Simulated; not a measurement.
# Angle-resolved view of bilayer NdI2, part 3 of 4

Aim: the bands that angle-resolved photoemission would see on bilayer NdI2, and the vacuum level. Spin–orbit coupling is left out of the bands unless a step names it.

DFT, PBEsol+U, plane-wave PAW, default files, scalar-relativistic.

So far, work function, upper face (eV): step 3 (relaxing the atoms) 4.76.

In doubt: a part-filled 4f shell, where there is one, can sit in one of many states, so energies may not be the lowest and differences between runs may mislead.

## Step 4: Bands by layer (continued)

A(k,E), total, spin up over k along the path and E. Zero: Fermi level.

Ten even steps from '_' (0.0 eV⁻¹) to '@' (13.1 eV⁻¹), each cell a mean:
```
::------==::....____....__....__..----++++++==::::--==--::::
__________::____________..______::..____________....________
____::::::::==::::::........::..__________________..::::____
::::__________::..__........____________________....____::::
________________....______________....________::____________
__________________....________::::....::::::::______________
____________________..----==--....____......________________
@@@@@@@@@@@@@@@@@@%%%%####****##%%%%%%%%%%%%@@@@@@@@@@@@@@@@
..................::::::----::::::::::......................
__________________________________..::::::::..______________
::::::::......::::--**@@@@%%**++++++==--::::::::::::::::::::
________......::==****------==--::::::------==++::__________
__________::==++++==::......::--..______________----..______
::::--==****++==..____________..----::::::::::::::------::::
######**++--::......______________................::++####**
==----::::........__............::::::..........::--------==
__________________..............____..::::::::::::__________
____________________________________________________________
____________________________________________________________
____________________________________________________________
____________________________________________________________
____________________________________________________________
```
Columns: k along the path (Å⁻¹) from 0 to 2.76; rows upwards: E (eV) from -7.7 to 3.39.

A(k,E), total, spin dn over k along the path and E. Zero: Fermi level.

Ten even steps from '0' (0.0 eV⁻¹) to '9' (10.4 eV⁻¹), each cell a mean:
```
000112000001110022112101333100
001333431111111210000000013100
332000142111111000000000220233
000000002100000011110012100000
000000000210001321123210000000
000000000013332000000000000000
000000000000000000000000000000
000000000000000000000000000000
000000000000000000000000000000
000000000002321112333320000000
333221123589898765543333333333
000011236753335322223445400000
000014666421112421011100342000
345787641000000044322223355543
987653221111111111233223335789
343321111100000123210001233343
000000000011111000023332100000
000000000000000000000000000000
000000000000000000000000000000
000000000000000000000000000000
000000000000000000000000000000
000000000000000000000000000000
```
Columns: k along the path (Å⁻¹) from 0 to 2.76; rows upwards: E (eV) from -7.7 to 3.39.

A(k,E), top over k along the path and E. Zero: Fermi level.

Values in eV⁻¹, 12 rows by 16 columns, each cell a mean:
```
0.7 1.4 2.4 1.8 0.7 0.8 1.2 1.0 1.3 1.8 1.8 1.8 1.3 2.1 1.8 0.7
1.2 1.1 0.9 2.1 2.1 1.0 1.0 1.0 0.6 0.3 0.1 0.1 0.5 1.4 1.1 1.2
0.1 0.1 0.1 0.1 1.0 1.2 0.3 0.7 1.4 1.5 1.5 1.5 1.2 0.2 0.1 0.1
0.5 0.5 0.4 0.4 0.6 1.6 3.0 2.3 1.5 1.3 1.4 1.3 0.9 0.6 0.5 0.5
3.3 3.5 3.6 3.8 3.6 3.1 2.5 2.8 3.1 3.0 3.0 3.0 3.4 3.5 3.3 3.2
1.3 1.2 0.8 0.7 1.1 2.9 4.7 3.8 2.9 2.7 2.4 2.2 1.5 1.2 1.3 1.2
0.1 0.2 0.9 2.8 4.3 3.1 1.3 2.2 2.1 1.0 1.4 1.6 2.2 1.9 0.3 0.1
3.8 4.4 5.0 3.4 1.3 0.3 0.1 0.2 1.4 2.6 1.8 1.6 1.6 2.2 3.7 3.6
2.3 1.6 0.7 0.5 0.9 1.2 1.0 1.1 1.1 1.2 1.4 1.4 1.9 2.2 2.2 2.4
0.1 0.1 0.0 0.0 0.0 0.1 0.3 0.2 0.1 0.0 0.4 0.7 0.3 0.1 0.1 0.1
0.0 0.0 0.0 0.0 0.0 0.0 0.0 0.0 0.0 0.0 0.0 0.0 0.0 0.0 0.0 0.0
0.0 0.0 0.0 0.0 0.0 0.0 0.0 0.0 0.0 0.0 0.0 0.0 0.0 0.0 0.0 0.0
```
Columns: k along the path (Å⁻¹) from 0 to 2.76; rows upwards: E (eV) from -7.7 to 3.39.

A(k,E), middle over k along the path and E. Zero: Fermi level.

Ten even steps from '0' (0.0 eV⁻¹) to '9' (7.0 eV⁻¹), each cell a mean:
```
222321000001010012233321234222
000111100000100110000000012000
223211121211112100000000011322
210000001001110000000000000022
000000000000000000000000000000
000000000000000000000000000000
000000000000000000000000000000
000000000000000000000000000000
000000000000000000000000000000
000000000012321112233310000000
333322235699999877754444333333
000012245688886543345577300000
000014657831114510000001642000
566775573000000143222223366655
766677521100000112122211124677
777753222100000145510011377777
110000000122122100255655410011
000000000000000000000000000000
000000000000000000000000000000
000000000000000000000000000000
000000000000000000000000000000
000000000000000000000000000000
```
Columns: k along the path (Å⁻¹) from 0 to 2.76; rows upwards: E (eV) from -7.7 to 3.39.

Peaks of A(k,E) at the labelled points: for each region the eleven nearest the zero at most, each over 6 % of that point's highest, and the highest may be left out; weight and spread sum the levels within three half widths or 0.3 eV, so near peaks share levels. Peaks of the spectral function, the first 40 of 99 rows:

```
point  weight on  E (eV)  A (1/eV)  weight near the peak  rms spread of levels (eV)
    M      total   -3.92     33.51                    12                      0.141
    M      total    -3.6     16.27                     8                      0.161
    M      total   -3.48     15.45                     4                      0.064
    M      total   -1.88     16.91                     4                      0.039
    M      total   -1.82     16.91                     4                      0.039
    M      total   -0.54     26.95                     8                      0.083
    M      total   -0.42     20.37                     8                      0.083
    M      total   -0.34     18.03                     8                      0.083
    M      total    1.72     12.74                     2                          0
    M      total    2.04     12.77                     2                          0
    M      total    3.38     13.16                     2                          0
    M        top   -3.86     11.46                  4.19                      0.143
    M        top    -3.6     3.613                 2.323                      0.151
    M        top   -3.48     3.261                 0.806                      0.064
    M        top   -1.88      5.37                 1.257                      0.039
    M        top   -1.82     5.283                 1.257                      0.039
    M        top   -0.54     13.17                 3.917                      0.083
    M        top   -0.42     10.03                 3.917                      0.083
    M        top   -0.34     8.764                 3.917                      0.083
    M        top    1.72     3.758                 0.589                          0
    M        top    2.04      3.71                  0.58                          0
    M        top    3.38     3.841                 0.582                          0
    M     middle    -4.2     5.396                 1.991                      0.122
    M     middle   -4.16     5.512                 2.685                      0.136
    M     middle   -3.92     8.321                 2.956                      0.141
    M     middle   -3.88     8.177                 3.615                      0.186
    M     middle    -3.6      9.04                 3.351                      0.153
    M     middle   -3.48     8.919                 2.386                      0.064
    M     middle   -1.88     6.161                 1.484                      0.039
    M     middle   -1.82     6.338                 1.484                      0.039
    M     middle    1.72     5.217                  0.82                          0
    M     middle    2.04     5.341                 0.839                          0
    M     middle    3.38     5.471                 0.834                          0
    Γ      total    -2.3     19.37                     4                      0.032
    Γ      total   -1.92     37.62                    12                      0.072
    Γ      total   -1.78      41.5                    14                      0.116
    Γ      total   -1.58     15.86                     8                      0.087
    Γ      total   -0.64     25.52                     4                      0.007
    Γ      total   -0.14     20.79                     6                      0.071
    Γ      total    0.48     12.15                     2                      0.014
```

The DOS has structure finer than the step of the table below, so its rows give means over 1 eV, whole bins alone (the curve runs from -19.7 to 3.17 eV). Peaks (eV: height): total -17.4: 12.0, -12.8: 16.2, -2.2: 10.8, -0.5: 19.4; I 5p -4.0: 7.32, -3.4: 8.17, -2.2: 9.51, -1.8: 9.61; Nd 4f -0.5: 18.7; I 5s -12.8: 14.5; Nd 5d -3.5: 1.09, -2.2: 0.971, 1.6: 2.29, 2.2: 2.77.

* holds the states left over by the projection beside any projected weight of its own. Table of DOS by E, zero at the Fermi level; means over each step; 7 of 8 lines; values in states/eV/cell:

```
E (eV)   total    I 5p    Nd 4f     I 5s   Nd 5d    Nd 6s   Nd 6p*
   -19       0       0        0        0       0        0        0
   -18    2.90  0.0454   2.0e-4   0.0485  0.0162   0.0156        0
   -17    3.71  0.0423   2.4e-4   0.0486  0.0156   0.0127        0
   -16    5.39  0.0773   3.2e-4   0.0975  0.0307   0.0275        0
   -15  4.7e-4       0        0        0       0        0        0
   -14   0.167  9.9e-4   2.0e-5    0.132  5.6e-4   0.0283  0.00433
   -13    7.38  0.0342  0.00468     6.56   0.321    0.205    0.250
   -12   0.453  9.3e-4   8.5e-4    0.429  0.0152   7.1e-4  0.00549
   -11       0       0        0        0       0        0        0
   -10       0       0        0        0       0        0        0
    -9       0       0        0        0       0        0        0
    -8       0       0        0        0       0        0        0
    -7       0       0        0        0       0        0        0
    -6  3.1e-5  2.3e-5        0        0       0   5.1e-6        0
    -5    2.13    1.68  0.00609   0.0148   0.224    0.181   0.0210
    -4    7.12    5.82   0.0389   0.0870   0.785    0.276    0.105
    -3    6.44    5.57   0.0578   0.0623   0.549   0.0890    0.119
    -2    8.10    7.23    0.163   0.0280   0.568   0.0232   0.0847
    -1    3.95   0.253     3.61  0.00116  0.0421  0.00573   0.0348
     0    4.40   0.148     4.01  0.00243   0.199  0.00518   0.0378
     1    1.65   0.128   0.0411  0.00298    1.37   0.0223   0.0865
     2    2.56   0.147   0.0289  0.00912    2.04    0.104    0.229
```

Sums over each group's atoms; a table of it gives point samples, which can step over narrow peaks. The DOS of the group by E, zero at the Fermi level; 7 of 14 lines; values in states/eV:

```
E (eV)  other layers: I 5p  layer 1: I 5p  layer 3: I 5p  layer 2: Nd 4f  other layers: Nd 4f  other layers: I 5s  layer 2: Nd 5d
   -18              0.0107        0.00515        0.00552          4.2e-5               4.2e-5              0.0142         0.00276
   -16              0.0447         0.0215         0.0232          2.2e-4               2.2e-4              0.0309          0.0182
   -14              2.5e-5         6.2e-6         1.9e-5               0                    0             0.00473          7.0e-6
   -12                   0              0              0               0                    0             0.00161          2.2e-5
   -10                   0              0              0               0                    0                   0               0
    -8                   0              0              0               0                    0                   0               0
    -6                   0              0              0               0                    0                   0               0
    -4                3.21           2.15           1.06          0.0169               0.0169              0.0505           0.426
    -2                4.38           2.26           2.11           0.108                0.108              0.0146           0.344
     0              0.0385         0.0196         0.0189           0.449                0.449              3.4e-4          0.0468
     2              0.0661         0.0359         0.0302          0.0129               0.0129             0.00556            1.10
```

This run's widths, added to any smearing of the DOS itself: Gaussian 0.15 eV, Lorentzian 0.1 eV. Table of intensity by binding energy, zero at the Fermi level; values in % of the maximum within 13 eV:

```
binding energy (eV)  21.2 eV  150 eV  1486.7 eV  2150 eV  9251.7 eV
                 -1    0.405   0.416      0.542    0.420     0.0993
                  0     4.00    9.17       9.67     6.40      0.590
                  1     3.93    5.85       6.77     4.86      0.807
                  2     95.5    3.42       42.7     50.9       25.6
                  3     57.6    1.45       25.3     30.5       15.6
                  4     76.8    1.66       33.3     40.2       20.8
                  5     16.3   0.350       7.38     8.94       4.70
                  6    0.730  0.0460      0.379    0.445      0.234
                  7    0.323  0.0302      0.202    0.236      0.133
                  8    0.189  0.0234      0.154    0.182      0.114
                  9    0.126  0.0208      0.150    0.180      0.128
                 10   0.0900  0.0223      0.187    0.231      0.185
                 11   0.0679  0.0346      0.335    0.423      0.376
                 12        -   0.160       1.63     2.09       2.04
                 13        -    4.32       45.8     58.9       59.0
                 14        -  0.0883       1.08     1.39       1.26
                 15        -  0.0500       1.10     1.41      0.984
                 16        -    2.19       69.9     89.6       57.7
                 17        -   0.393       12.4     15.9       10.2
                 18        -   0.411       12.7     16.3       10.6
                 19        -  0.0228      0.599    0.766      0.501
```

Maxima picked by a test of local sharpness, so broad peaks and shoulders can be missing; peaks within 0.45 eV of a curve's cut are left out. Valence peaks, by row:

```
photon energy (eV)  binding energy (eV)  height (% of the maximum within 13 eV)  main shell  its share (%)
              21.2                 4.05                                   79.26        I 5p           89.3
              21.2                  3.5                                   90.26        I 5p          89.38
              21.2                  2.2                                     100        I 5p          91.47
              21.2                 1.95                                   95.74        I 5p          93.31
              21.2                  0.5                                   30.03       Nd 4f          78.92
               150                12.75                                   7.522        I 5s          98.43
               150                  0.5                                     100       Nd 4f          99.92
              1487                17.45                                   96.18       Nd 5p          98.72
              1487                16.15                                   83.59       Nd 5p          97.87
              1487                 12.8                                   77.83        I 5s           96.5
              1487                 4.05                                   34.41        I 5p          88.75
              1487                 3.45                                   39.51        I 5p          89.32
              1487                  2.2                                   43.99        I 5p           90.7
              1487                  1.9                                   43.17        I 5p          90.85
              1487                  0.5                                     100       Nd 4f          97.45
              2150                17.45                                   123.2       Nd 5p          98.77
              2150                16.15                                     107       Nd 5p          97.93
              2150                 12.8                                     100        I 5s          97.11
              2150                 4.05                                   41.51        I 5p          90.21
              2150                 3.45                                   47.54        I 5p          91.07
              2150                  2.2                                   52.68        I 5p          92.94
              2150                  1.9                                   51.37        I 5p           93.7
              2150                  0.5                                   63.34       Nd 4f           95.3
              9252                17.45                                   79.25       Nd 5p          98.59
              9252                16.15                                   69.08       Nd 5p          97.46
              9252                 12.8                                     100        I 5s          99.02
              9252                 4.05                                   21.44        I 5p          91.55
              9252                 3.45                                   24.36        I 5p          93.32
              9252                  2.2                                   26.62        I 5p          96.63
              9252                  1.9                                   25.91        I 5p           97.6
```

From the Fermi level. Table of planar mean, electrostatic potential by z:

z (Å), planar mean, electrostatic potential (eV) and a bar from the least value:
```
        0       4.75 ##############################
        1       4.75 ##############################
        2       4.75 ##############################
        3       4.75 ##############################
        4       4.75 ##############################
        5       4.74 ##############################
        6       4.51 #############################
        7       0.34 ###################
        8      -2.27 ############
        9      -4.33 #######
       10      -7.27 
       11      -3.75 #########
       12      -1.98 #############
       13       3.15 ##########################
       14      -1.89 #############
       15      -3.65 #########
       16      -7.01 #
       17      -4.80 ######
       18      -2.51 ############
       19      -0.22 ##################
       20       4.47 #############################
       21       4.74 ##############################
       22       4.75 ##############################
       23       4.75 ##############################
       24       4.75 ##############################
       25       4.75 ##############################
```

Window up to 3.2 eV. Shell moments, by row:

```
element  shell  occupied states an atom  centre of occupied part (eV)  rms width of occupied part (eV)  centre up to the window's top (eV)  rms width up to the window's top (eV)
      I     5s                    1.879                        -12.69                            1.666                              -12.57                                  2.154
      I     5p                    5.223                        -3.179                            1.621                              -3.045                                  1.812
     Nd     6s                   0.4345                        -7.285                            4.774                              -5.391                                  5.752
     Nd     5p                    5.746                        -16.85                           0.6897                              -16.85                                 0.6897
     Nd    6p*                   0.3289                        -6.741                            5.054                              -1.878                                  5.787
     Nd     5d                    1.336                        -4.662                            3.859                             -0.1206                                  3.919
     Nd     4f                    3.925                       -0.5631                           0.5636                             -0.5282                                 0.6313
```

The spectra weight each projected shell by its atomic cross section (Dirac–Hartree–Slater) and angular factor, for linear light with the analyser at 30° from the polarisation. Broadening, on top of any smearing of the DOS itself: a Gaussian of 0.15 eV and a Lorentzian of 0.1 eV plus 0 times the binding energy (full widths), Fermi edge at 300 K. Each atom is damped by exp[−depth/(λ cos θ)], θ = 0° from the normal, λ from the universal curve. Curves are cut 10 eV under the photon energy, above any shell that the free atom's threshold puts out of reach, or at the lower edge of the window: 11.2 eV at 21.2 eV, 19.8 eV at 150 eV, 19.8 eV at 1486.7 eV, 19.8 eV at 2150 eV and 19.8 eV at 9251.7 eV. A star in tables and legends marks shells that hold the states left over by the projection (0.4 % of the filled ones), a stand-in for orbitals that the files don't project on. Dipole terms alone, which is rough above 3 keV; no background, satellites or final-state effects.

How the area divides among the shells (%):

```
shell  21.2 eV  150 eV  1486.7 eV  2150 eV  9251.7 eV
 I 5s      0.0     7.1       15.0     16.8       28.4
 I 5p     86.2     5.9       30.3     32.3       28.1
Nd 5p      0.0     5.2       35.4     39.4       41.8
Nd 5d      8.7     0.1        2.5      2.2        0.6
Nd 4f      5.0    81.6       16.5      8.9        0.5
```

Cross sections used, in Mb an electron:

```
shell  21.2 eV  150 eV  1486.7 eV  2150 eV  9251.7 eV
 I 5s        -   0.030     9.6e-4   4.9e-4     2.8e-5
 I 5p      1.9   0.016     7.5e-4   3.7e-4     1.2e-5
Nd 5p        -   0.031     0.0016   8.2e-4     3.2e-5
Nd 5d      2.7  0.0052     5.4e-4   2.2e-4     2.5e-6
Nd 4f     0.37    0.59     0.0014   3.5e-4     7.7e-7
```

Run time: 9.8 min on 4 threads of Arm Neoverse V1, shared host (SCF, states at listed k-points and DOS, PBEsol+U, spin-polarised, NdI2, 6 atoms, k-mesh 10×10×1, cutoff 420 eV).

(Continued in part 4 of 4.)

[Logs are printed without paths, hosts, clocks, repeated set-up lines and the standing remarks that a program may print on its own settings, such as how far it seeks lower states.]

[Hosts, paths, dates, database ids (printed as entryN), source tags and the programs' standing remarks are cut or masked in the printed files.]

[Maps of the electrostatic potential energy from the program leave out the sawtooth potential of an applied field or a dipole correction, so their vacuum need not be flat; work functions include it.]
